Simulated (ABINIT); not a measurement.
## CsI (Pm-3m): a self-consistent loop beyond G0W0, cycle by cycle

Wanted: G0W0 and self-consistent gaps of CsI (Pm-3m), with the cost of the cycles.

Main program and level: ABINIT 10.8.3; PBE and many-body steps on it, plane waves.

This is a report of a sequence of runs, with most program output left out.

## Step 1: Starting point

The structure is cubic, space group Pm-3m (No. 221). The conventional cell has a = 4.567 Å, b = 4.567 Å, c = 4.567 Å, α = 90.00°, β = 90.00°, γ = 90.00°. Nearest to Cs lie 8 I at 3.95 Å. Nearest to I lie 8 Cs at 3.95 Å. Farther neighbours and most contacts between anions are not listed.

The cell and positions come from the Crystallography Open Database and are kept as given unless a step says otherwise. Spin-orbit coupling is left out unless a step names it.

## Step 2: Empty states on the mesh, 4×4×4 mesh, 128 bands

This step: ABINIT 10.8.3; DFT, PBE, plane waves, norm-conserving pseudopotentials.

The sums over transitions need many empty states on a uniform mesh; this step solves for them.

run.abi reads:

```
acell 3*1.0 Angstrom
rprim 
  4.566700000000 0.000000000000 0.000000000000
  0.000000000000 4.566700000000 0.000000000000
  0.000000000000 0.000000000000 4.566700000000
ntypat 2
znucl 55 53
natom 2
typat 1 2
xred 
  0.000000000000 0.000000000000 0.000000000000
  0.500000000000 0.500000000000 0.500000000000
pp_dirpath "pseudos"
pseudos "Cs.upf, I.upf"
ecut 31
ngkpt 4 4 4
nshiftk 1
shiftk 0 0 0
kptopt 1
chksymbreak 0
iscf -2
irdden 1
istwfk *1
nband 128
nbdbuf 10
tolwfr 1e-09
nstep 60
prtvol 0
indata_prefix "in"
outdata_prefix "out"
tmpdata_prefix "tmp"
```

Started as:

```
OMP_NUM_THREADS=1 mpirun -n 8 abinit run.abi > log
```

The job ended after 39 s (8 MPI ranks of AMD EPYC 9R45, shared host; peak memory 0.7 GiB; 5.1 min of CPU time).

Numbers from this step:

```yaml
gap: 3.883 eV
k_of_the_valence_top: 0.5, 0.5, 0
k_of_the_conduction_bottom: 0, 0, 0
least_direct_gap: 3.969 eV
k_points_computed: 10
lowest_point_of_the_top_converged_band_above_the_valence_top: 56.3553 eV
```

On this mesh the gap is 3.883 eV.

The density comes from a self-consistent run that is not shown.

## Step 3: Screening, 4×4×4 mesh, 118 bands, screening to 108.8 eV

The RPA dielectric matrix is built and inverted for each q.

This step: RPA screening on PBE, plane waves, norm-conserving pseudopotentials.

Changes to run.abi since step 2:

```diff
@@ -20,10 +20,11 @@
 chksymbreak 0
-iscf -2
-irdden 1
 istwfk *1
-nband 128
-nbdbuf 10
-tolwfr 1e-09
-nstep 60
-prtvol 0
+occopt 1
+irdwfk 1
+optdriver 3
+nband 118
+ecuteps 4
+inclvkb 2
+awtr 1
+symchi 1
 indata_prefix "in"
```

Wall time 11 s (8 MPI ranks); peak memory 1.8 GiB.

Numbers from this step:

| Property | Result |
| --- | --- |
| ε∞ with local fields, on this mesh, along the program's q direction | 3.123 |
| the same without local fields | 3.802 |
| plasma frequency | 15.22 eV |
| plane waves in the screening matrix | 251 |

Local fields lower ε∞ by 18 %.

## Step 4: G0W0

The self-energy is evaluated for the states that the input lists, and the levels follow from it, in one-shot runs by the linearised quasiparticle equation.

This step: G0W0 on PBE, plane waves, norm-conserving pseudopotentials.

Changes to run.abi since step 3:

```diff
@@ -23,8 +23,17 @@
 irdwfk 1
-optdriver 3
+optdriver 4
 nband 118
+gwcalctyp 0
+ecutsigx 31
+symsigma 1
+nkptgw 2
+kptgw 
+  0.5000000000 0.5000000000 0.0000000000
+  0.0000000000 0.0000000000 0.0000000000
+bdgw 
+  6 10
+  6 11
 ecuteps 4
-inclvkb 2
-awtr 1
-symchi 1
+irdscr 1
+ppmodel 1
 indata_prefix "in"
```

The job ended after 7.5 s (8 MPI ranks; peak memory 1.8 GiB; 58 s of CPU time).

Numbers from this step:

- G0W0 gap on the points computed: 5.591 eV
- starting gap on the mesh: 3.883 eV
- k of the valence top: 0.5, 0.5, 0
- k of the conduction bottom: 0, 0, 0
- Z at the valence top: 0.802
- Z at the conduction bottom: 0.845
- least direct G0W0 gap on the computed points: 5.688 eV

The gap on the mesh goes from 3.88 eV to 5.59 eV, a correction of +1.71 eV.

## Step 5: Self-consistent COHSEX, cycle 1

This step: self-consistent COHSEX on PBE, plane waves, norm-conserving pseudopotentials.

Changes to run.abi since step 4:

```diff
@@ -25,15 +25,31 @@
 nband 118
-gwcalctyp 0
+gwcalctyp 27
 ecutsigx 31
-symsigma 1
-nkptgw 2
+symsigma 0
+nkptgw 10
 kptgw 
+  0.0000000000 0.0000000000 0.0000000000
+  0.2500000000 0.0000000000 0.0000000000
+  0.5000000000 0.0000000000 0.0000000000
+  0.2500000000 0.2500000000 0.0000000000
+  0.5000000000 0.2500000000 0.0000000000
   0.5000000000 0.5000000000 0.0000000000
-  0.0000000000 0.0000000000 0.0000000000
+  0.2500000000 0.2500000000 0.2500000000
+  0.5000000000 0.2500000000 0.2500000000
+  0.5000000000 0.5000000000 0.2500000000
+  0.5000000000 0.5000000000 0.5000000000
 bdgw 
-  6 10
-  6 11
+  1 36
+  1 36
+  1 36
+  1 36
+  1 36
+  1 36
+  1 36
+  1 36
+  1 36
+  1 36
 ecuteps 4
 irdscr 1
-ppmodel 1
+rhoqpmix 0.3
 indata_prefix "in"
```

Run time: 70 s. Hardware: 8 MPI ranks; peak memory 5.9 GiB; 9.3 min of CPU time.

Numbers from this step:

```yaml
quasiparticle_gap_on_the_mesh: 6.626 eV
gap_of_the_density_functional_on_the_mesh: 3.883 eV
k_of_the_valence_top: 0.5, 0.5, 0
k_of_the_conduction_bottom: 0, 0, 0
z_at_the_valence_top: 1
z_at_the_conduction_bottom: 1
least_direct_quasiparticle_gap_on_the_computed_points: 6.714 eV
```

Against G0W0 in ABINIT (4×4×4 mesh, 118 bands, screening to 108.8 eV, Godby-Needs plasmon pole), the gap moves by +1.035 eV.

## Step 6: Screening, 4×4×4 mesh, 118 bands, screening to 108.8 eV

This step: RPA screening on PBE, plane waves, norm-conserving pseudopotentials.

run.abi reads:

```
acell 3*1.0 Angstrom
rprim 
  4.566700000000 0.000000000000 0.000000000000
  0.000000000000 4.566700000000 0.000000000000
  0.000000000000 0.000000000000 4.566700000000
ntypat 2
znucl 55 53
natom 2
typat 1 2
xred 
  0.000000000000 0.000000000000 0.000000000000
  0.500000000000 0.500000000000 0.500000000000
pp_dirpath "pseudos"
pseudos "Cs.upf, I.upf"
ecut 31
ngkpt 4 4 4
nshiftk 1
shiftk 0 0 0
kptopt 1
chksymbreak 0
istwfk *1
occopt 1
irdwfk 1
optdriver 3
nband 118
ecuteps 4
inclvkb 2
awtr 1
symchi 1
gwcalctyp 27
nfreqre 1
nfreqim 0
mbpt_sciss 3.023 eV
nqptdm 1
qptdm 
  0 0 0
indata_prefix "in"
outdata_prefix "out"
tmpdata_prefix "tmp"
```

Elapsed: 5.3 s, on 8 MPI ranks; peak memory 1.3 GiB.

This step gave:

| Item | Value |
| --- | --- |
| ε∞ with local fields, on this mesh, along the program's q direction | 2.574 |
| the same without local fields | 2.999 |
| plasma frequency | 15.22 eV |
| plane waves in the screening matrix | 251 |

This screening uses the functional's bands under a rigid shift, the mean opening of the cycle before.

## Step 7: Screening, 4×4×4 mesh, 118 bands, screening to 108.8 eV

This step: RPA screening on PBE from quasiparticle energies and orbitals, plane waves, norm-conserving pseudopotentials.

Changes to run.abi since step 6:

```diff
@@ -32,6 +32,14 @@
 nfreqim 0
-mbpt_sciss 3.023 eV
-nqptdm 1
+irdqps 1
+nqptdm 9
 qptdm 
-  0 0 0
+  0.2500000000 0.0000000000 0.0000000000
+  0.5000000000 0.0000000000 0.0000000000
+  0.2500000000 0.2500000000 0.0000000000
+  0.5000000000 0.2500000000 0.0000000000
+  0.5000000000 0.5000000000 0.0000000000
+  0.2500000000 0.2500000000 0.2500000000
+  0.5000000000 0.2500000000 0.2500000000
+  0.5000000000 0.5000000000 0.2500000000
+  0.5000000000 0.5000000000 0.5000000000
 indata_prefix "in"
```

mrgscr.stdin reads:

```
2
merged
q0_SCR
out_SCR
1
```

Started as:

```
OMP_NUM_THREADS=1 mpirun -n 8 abinit run.abi > log; mrgscr < mrgscr.stdin
```

The job ended after 9.2 s (8 MPI ranks; peak memory 1.6 GiB).

This step gave:

```yaml
plasma_frequency: 15.22 eV
plane_waves_in_the_screening_matrix: 251
```

This screening reads the quasiparticle levels of the cycle before.

## Step 8: Self-consistent COHSEX, cycle 2

The corrected levels of the last cycle go back in.

This step: self-consistent COHSEX on PBE, plane waves, norm-conserving pseudopotentials.

Changes to run.abi since step 7:

```diff
@@ -23,14 +23,10 @@
 irdwfk 1
-optdriver 3
+optdriver 4
 nband 118
-ecuteps 4
-inclvkb 2
-awtr 1
-symchi 1
 gwcalctyp 27
-nfreqre 1
-nfreqim 0
-irdqps 1
-nqptdm 9
-qptdm 
+ecutsigx 31
+symsigma 0
+nkptgw 10
+kptgw 
+  0.0000000000 0.0000000000 0.0000000000
   0.2500000000 0.0000000000 0.0000000000
@@ -44,2 +40,17 @@
   0.5000000000 0.5000000000 0.5000000000
+bdgw 
+  1 36
+  1 36
+  1 36
+  1 36
+  1 36
+  1 36
+  1 36
+  1 36
+  1 36
+  1 36
+ecuteps 4
+irdscr 1
+irdqps 1
+rhoqpmix 0.3
 indata_prefix "in"
```

Started as:

```
OMP_NUM_THREADS=1 mpirun -n 8 abinit run.abi > log
```

Wall time 74 s (8 MPI ranks); peak memory 5.8 GiB; 9.9 min of CPU time.

This step gave:

| Property | Result |
| --- | --- |
| quasiparticle gap on the mesh | 7.261 eV |
| gap of the density functional on the mesh | 3.883 eV |
| k of the valence top | 0.5, 0.5, 0 |
| k of the conduction bottom | 0, 0, 0 |
| least direct quasiparticle gap on the computed points | 7.348 eV |

Against the cycle before, the gap moves by +0.635 eV.

## Step 9: Screening, 4×4×4 mesh, 118 bands, screening to 108.8 eV

This step: RPA screening on PBE, plane waves, norm-conserving pseudopotentials.

run.abi reads:

```
acell 3*1.0 Angstrom
rprim 
  4.566700000000 0.000000000000 0.000000000000
  0.000000000000 4.566700000000 0.000000000000
  0.000000000000 0.000000000000 4.566700000000
ntypat 2
znucl 55 53
natom 2
typat 1 2
xred 
  0.000000000000 0.000000000000 0.000000000000
  0.500000000000 0.500000000000 0.500000000000
pp_dirpath "pseudos"
pseudos "Cs.upf, I.upf"
ecut 31
ngkpt 4 4 4
nshiftk 1
shiftk 0 0 0
kptopt 1
chksymbreak 0
istwfk *1
occopt 1
irdwfk 1
optdriver 3
nband 118
ecuteps 4
inclvkb 2
awtr 1
symchi 1
gwcalctyp 27
nfreqre 1
nfreqim 0
mbpt_sciss 3.643 eV
nqptdm 1
qptdm 
  0 0 0
indata_prefix "in"
outdata_prefix "out"
tmpdata_prefix "tmp"
```

Run time: 4.4 s. Hardware: 8 MPI ranks; peak memory 1.4 GiB; 33 s of CPU time.

This step gave:

| Quantity | Value |
| --- | --- |
| ε∞ with local fields, on this mesh, along the program's q direction | 2.499 |
| the same without local fields | 2.892 |
| plasma frequency | 15.22 eV |
| plane waves in the screening matrix | 251 |

This screening uses the functional's bands under a rigid shift, the mean opening of the cycle before.

## Step 10: Screening, 4×4×4 mesh, 118 bands, screening to 108.8 eV

This step: RPA screening on PBE from quasiparticle energies and orbitals, plane waves, norm-conserving pseudopotentials.

Changes to run.abi since step 9:

```diff
@@ -32,6 +32,14 @@
 nfreqim 0
-mbpt_sciss 3.643 eV
-nqptdm 1
+irdqps 1
+nqptdm 9
 qptdm 
-  0 0 0
+  0.2500000000 0.0000000000 0.0000000000
+  0.5000000000 0.0000000000 0.0000000000
+  0.2500000000 0.2500000000 0.0000000000
+  0.5000000000 0.2500000000 0.0000000000
+  0.5000000000 0.5000000000 0.0000000000
+  0.2500000000 0.2500000000 0.2500000000
+  0.5000000000 0.2500000000 0.2500000000
+  0.5000000000 0.5000000000 0.2500000000
+  0.5000000000 0.5000000000 0.5000000000
 indata_prefix "in"
```

mrgscr.stdin is that of step 7.

Started as:

```
OMP_NUM_THREADS=1 mpirun -n 8 abinit run.abi > log; mrgscr < mrgscr.stdin
```

It took 8.8 s on 8 MPI ranks; peak memory 1.6 GiB; 69 s of CPU time.

This step gave:

| Quantity | Value |
| --- | --- |
| plasma frequency | 15.22 eV |
| plane waves in the screening matrix | 251 |

This screening reads the quasiparticle levels of the cycle before.

## Step 11: Self-consistent COHSEX, cycle 3

This step: self-consistent COHSEX on PBE, plane waves, norm-conserving pseudopotentials.

Changes to run.abi since step 10:

```diff
@@ -23,14 +23,10 @@
 irdwfk 1
-optdriver 3
+optdriver 4
 nband 118
-ecuteps 4
-inclvkb 2
-awtr 1
-symchi 1
 gwcalctyp 27
-nfreqre 1
-nfreqim 0
-irdqps 1
-nqptdm 9
-qptdm 
+ecutsigx 31
+symsigma 0
+nkptgw 10
+kptgw 
+  0.0000000000 0.0000000000 0.0000000000
   0.2500000000 0.0000000000 0.0000000000
@@ -44,2 +40,17 @@
   0.5000000000 0.5000000000 0.5000000000
+bdgw 
+  1 36
+  1 36
+  1 36
+  1 36
+  1 36
+  1 36
+  1 36
+  1 36
+  1 36
+  1 36
+ecuteps 4
+irdscr 1
+irdqps 1
+rhoqpmix 0.3
 indata_prefix "in"
```

Started as:

```
OMP_NUM_THREADS=1 mpirun -n 8 abinit run.abi > log
```

Run time: 73 s. Hardware: 8 MPI ranks; peak memory 5.8 GiB.

This step gave:

| Quantity | Value |
| --- | --- |
| quasiparticle gap on the mesh | 7.359 eV |
| gap of the density functional on the mesh | 3.883 eV |
| k of the valence top | 0.5, 0.5, 0 |
| k of the conduction bottom | 0, 0, 0 |
| least direct quasiparticle gap on the computed points | 7.448 eV |

Against the cycle before, the gap moves by +0.098 eV.

## Step 12: Screening, 4×4×4 mesh, 118 bands, screening to 108.8 eV

This step: RPA screening on PBE, plane waves, norm-conserving pseudopotentials.

run.abi reads:

```
acell 3*1.0 Angstrom
rprim 
  4.566700000000 0.000000000000 0.000000000000
  0.000000000000 4.566700000000 0.000000000000
  0.000000000000 0.000000000000 4.566700000000
ntypat 2
znucl 55 53
natom 2
typat 1 2
xred 
  0.000000000000 0.000000000000 0.000000000000
  0.500000000000 0.500000000000 0.500000000000
pp_dirpath "pseudos"
pseudos "Cs.upf, I.upf"
ecut 31
ngkpt 4 4 4
nshiftk 1
shiftk 0 0 0
kptopt 1
chksymbreak 0
istwfk *1
occopt 1
irdwfk 1
optdriver 3
nband 118
ecuteps 4
inclvkb 2
awtr 1
symchi 1
gwcalctyp 27
nfreqre 1
nfreqim 0
mbpt_sciss 3.726 eV
nqptdm 1
qptdm 
  0 0 0
indata_prefix "in"
outdata_prefix "out"
tmpdata_prefix "tmp"
```

It took 4.8 s on 8 MPI ranks; peak memory 1.3 GiB.

This step gave:

```
ε∞ with local fields, on this mesh, along the program's q direction : 2.489
the same without local fields                                       : 2.878
plasma frequency                                                    : 15.22 eV
plane waves in the screening matrix                                 : 251
```

This screening uses the functional's bands under a rigid shift, the mean opening of the cycle before.

## Step 13: Screening, 4×4×4 mesh, 118 bands, screening to 108.8 eV

This step: RPA screening on PBE from quasiparticle energies and orbitals, plane waves, norm-conserving pseudopotentials.

Changes to run.abi since step 12:

```diff
@@ -32,6 +32,14 @@
 nfreqim 0
-mbpt_sciss 3.726 eV
-nqptdm 1
+irdqps 1
+nqptdm 9
 qptdm 
-  0 0 0
+  0.2500000000 0.0000000000 0.0000000000
+  0.5000000000 0.0000000000 0.0000000000
+  0.2500000000 0.2500000000 0.0000000000
+  0.5000000000 0.2500000000 0.0000000000
+  0.5000000000 0.5000000000 0.0000000000
+  0.2500000000 0.2500000000 0.2500000000
+  0.5000000000 0.2500000000 0.2500000000
+  0.5000000000 0.5000000000 0.2500000000
+  0.5000000000 0.5000000000 0.5000000000
 indata_prefix "in"
```

mrgscr.stdin is that of step 10.

Started as:

```
OMP_NUM_THREADS=1 mpirun -n 8 abinit run.abi > log; mrgscr < mrgscr.stdin
```

Run time: 9 s. Hardware: 8 MPI ranks; peak memory 1.6 GiB; 70 s of CPU time.

Numbers from this step:

| Quantity | Value |
| --- | --- |
| plasma frequency | 15.22 eV |
| plane waves in the screening matrix | 251 |

This screening reads the quasiparticle levels of the cycle before.

## Step 14: Self-consistent COHSEX, cycle 4

This step: self-consistent COHSEX on PBE, plane waves, norm-conserving pseudopotentials.

Changes to run.abi since step 13:

```diff
@@ -23,14 +23,10 @@
 irdwfk 1
-optdriver 3
+optdriver 4
 nband 118
-ecuteps 4
-inclvkb 2
-awtr 1
-symchi 1
 gwcalctyp 27
-nfreqre 1
-nfreqim 0
-irdqps 1
-nqptdm 9
-qptdm 
+ecutsigx 31
+symsigma 0
+nkptgw 10
+kptgw 
+  0.0000000000 0.0000000000 0.0000000000
   0.2500000000 0.0000000000 0.0000000000
@@ -44,2 +40,17 @@
   0.5000000000 0.5000000000 0.5000000000
+bdgw 
+  1 36
+  1 36
+  1 36
+  1 36
+  1 36
+  1 36
+  1 36
+  1 36
+  1 36
+  1 36
+ecuteps 4
+irdscr 1
+irdqps 1
+rhoqpmix 0.3
 indata_prefix "in"
```

Started as:

```
OMP_NUM_THREADS=1 mpirun -n 8 abinit run.abi > log
```

Elapsed: 77 s, on 8 MPI ranks; peak memory 5.8 GiB; 10 min of CPU time.

Numbers from this step:

```yaml
quasiparticle_gap_on_the_mesh: 7.334 eV
gap_of_the_density_functional_on_the_mesh: 3.883 eV
k_of_the_valence_top: 0.5, 0.5, 0
k_of_the_conduction_bottom: 0, 0, 0
least_direct_quasiparticle_gap_on_the_computed_points: 7.424 eV
```

Against the cycle before, the gap moves by −0.025 eV.

## Step 15: Screening, 4×4×4 mesh, 118 bands, screening to 108.8 eV

This step: RPA screening on PBE, plane waves, norm-conserving pseudopotentials.

run.abi reads:

```
acell 3*1.0 Angstrom
rprim 
  4.566700000000 0.000000000000 0.000000000000
  0.000000000000 4.566700000000 0.000000000000
  0.000000000000 0.000000000000 4.566700000000
ntypat 2
znucl 55 53
natom 2
typat 1 2
xred 
  0.000000000000 0.000000000000 0.000000000000
  0.500000000000 0.500000000000 0.500000000000
pp_dirpath "pseudos"
pseudos "Cs.upf, I.upf"
ecut 31
ngkpt 4 4 4
nshiftk 1
shiftk 0 0 0
kptopt 1
chksymbreak 0
istwfk *1
occopt 1
irdwfk 1
optdriver 3
nband 118
ecuteps 4
inclvkb 2
awtr 1
symchi 1
gwcalctyp 27
nfreqre 1
nfreqim 0
mbpt_sciss 3.695 eV
nqptdm 1
qptdm 
  0 0 0
indata_prefix "in"
outdata_prefix "out"
tmpdata_prefix "tmp"
```

The job ended after 5.4 s (8 MPI ranks; peak memory 1.4 GiB; 41 s of CPU time).

Numbers from this step:

```
ε∞ with local fields, on this mesh, along the program's q direction : 2.493
the same without local fields                                       : 2.883
plasma frequency                                                    : 15.22 eV
plane waves in the screening matrix                                 : 251
```

This screening uses the functional's bands under a rigid shift, the mean opening of the cycle before.

## Step 16: Screening, 4×4×4 mesh, 118 bands, screening to 108.8 eV

This step: RPA screening on PBE from quasiparticle energies and orbitals, plane waves, norm-conserving pseudopotentials.

Changes to run.abi since step 15:

```diff
@@ -32,6 +32,14 @@
 nfreqim 0
-mbpt_sciss 3.695 eV
-nqptdm 1
+irdqps 1
+nqptdm 9
 qptdm 
-  0 0 0
+  0.2500000000 0.0000000000 0.0000000000
+  0.5000000000 0.0000000000 0.0000000000
+  0.2500000000 0.2500000000 0.0000000000
+  0.5000000000 0.2500000000 0.0000000000
+  0.5000000000 0.5000000000 0.0000000000
+  0.2500000000 0.2500000000 0.2500000000
+  0.5000000000 0.2500000000 0.2500000000
+  0.5000000000 0.5000000000 0.2500000000
+  0.5000000000 0.5000000000 0.5000000000
 indata_prefix "in"
```

mrgscr.stdin is that of step 13.

Started as:

```
OMP_NUM_THREADS=1 mpirun -n 8 abinit run.abi > log; mrgscr < mrgscr.stdin
```

Run time: 9 s. Hardware: 8 MPI ranks; peak memory 1.6 GiB.

This step gave:

* plasma frequency: 15.22 eV
* plane waves in the screening matrix: 251

This screening reads the quasiparticle levels of the cycle before.

## Step 17: Self-consistent COHSEX, cycle 5

This step: self-consistent COHSEX on PBE, plane waves, norm-conserving pseudopotentials.

Changes to run.abi since step 16:

```diff
@@ -23,14 +23,10 @@
 irdwfk 1
-optdriver 3
+optdriver 4
 nband 118
-ecuteps 4
-inclvkb 2
-awtr 1
-symchi 1
 gwcalctyp 27
-nfreqre 1
-nfreqim 0
-irdqps 1
-nqptdm 9
-qptdm 
+ecutsigx 31
+symsigma 0
+nkptgw 10
+kptgw 
+  0.0000000000 0.0000000000 0.0000000000
   0.2500000000 0.0000000000 0.0000000000
@@ -44,2 +40,17 @@
   0.5000000000 0.5000000000 0.5000000000
+bdgw 
+  1 36
+  1 36
+  1 36
+  1 36
+  1 36
+  1 36
+  1 36
+  1 36
+  1 36
+  1 36
+ecuteps 4
+irdscr 1
+irdqps 1
+rhoqpmix 0.3
 indata_prefix "in"
```

Started as:

```
OMP_NUM_THREADS=1 mpirun -n 8 abinit run.abi > log
```

It took 76 s on 8 MPI ranks; peak memory 5.8 GiB; 10 min of CPU time.

Numbers from this step:

```
quasiparticle gap on the mesh                         : 7.290 eV
gap of the density functional on the mesh             : 3.883 eV
k of the valence top                                  : 0.5, 0.5, 0
k of the conduction bottom                            : 0, 0, 0
least direct quasiparticle gap on the computed points : 7.383 eV
```

Against the cycle before, the gap moves by −0.044 eV.

## Step 18: Screening, 4×4×4 mesh, 118 bands, screening to 108.8 eV

This step: RPA screening on PBE, plane waves, norm-conserving pseudopotentials.

run.abi reads:

```
acell 3*1.0 Angstrom
rprim 
  4.566700000000 0.000000000000 0.000000000000
  0.000000000000 4.566700000000 0.000000000000
  0.000000000000 0.000000000000 4.566700000000
ntypat 2
znucl 55 53
natom 2
typat 1 2
xred 
  0.000000000000 0.000000000000 0.000000000000
  0.500000000000 0.500000000000 0.500000000000
pp_dirpath "pseudos"
pseudos "Cs.upf, I.upf"
ecut 31
ngkpt 4 4 4
nshiftk 1
shiftk 0 0 0
kptopt 1
chksymbreak 0
istwfk *1
occopt 1
irdwfk 1
optdriver 3
nband 118
ecuteps 4
inclvkb 2
awtr 1
symchi 1
gwcalctyp 27
nfreqre 1
nfreqim 0
mbpt_sciss 3.652 eV
nqptdm 1
qptdm 
  0 0 0
indata_prefix "in"
outdata_prefix "out"
tmpdata_prefix "tmp"
```

The job ended after 5 s (8 MPI ranks; peak memory 1.3 GiB).

This step gave:

```yaml
eps_infinity_with_local_fields_on_this_mesh_along_the_program_s_q_direction: 2.498
the_same_without_local_fields: 2.890
plasma_frequency: 15.22 eV
plane_waves_in_the_screening_matrix: 251
```

This screening uses the functional's bands under a rigid shift, the mean opening of the cycle before.

[end of part 1 of 2]

[Paths, hosts, dates, memory and timing lines, banners, echoed tables and standing remarks are left out of the program output.]

[Logs are printed without paths, hosts, clocks, repeated set-up lines and the standing remarks that a program may print on its own settings, such as how far it seeks lower states.]

[Runs of the session that timed out or met a known fault of the program may be left out.]

[Hosts, paths, dates, database ids (printed as entryN), source tags and the programs' standing remarks are cut or masked in the printed files.]

[G0W0 gaps are taken among the corrected bands and points alone; a level outside them can change the order at an edge.]

[Where the unnamed code stands beside ABINIT at settings called matched, ABINIT's density can come from a denser mesh and the files from another edition; pairs whose starting gaps differed by over 0.03 eV were left out, so agreement reads better than it is.]
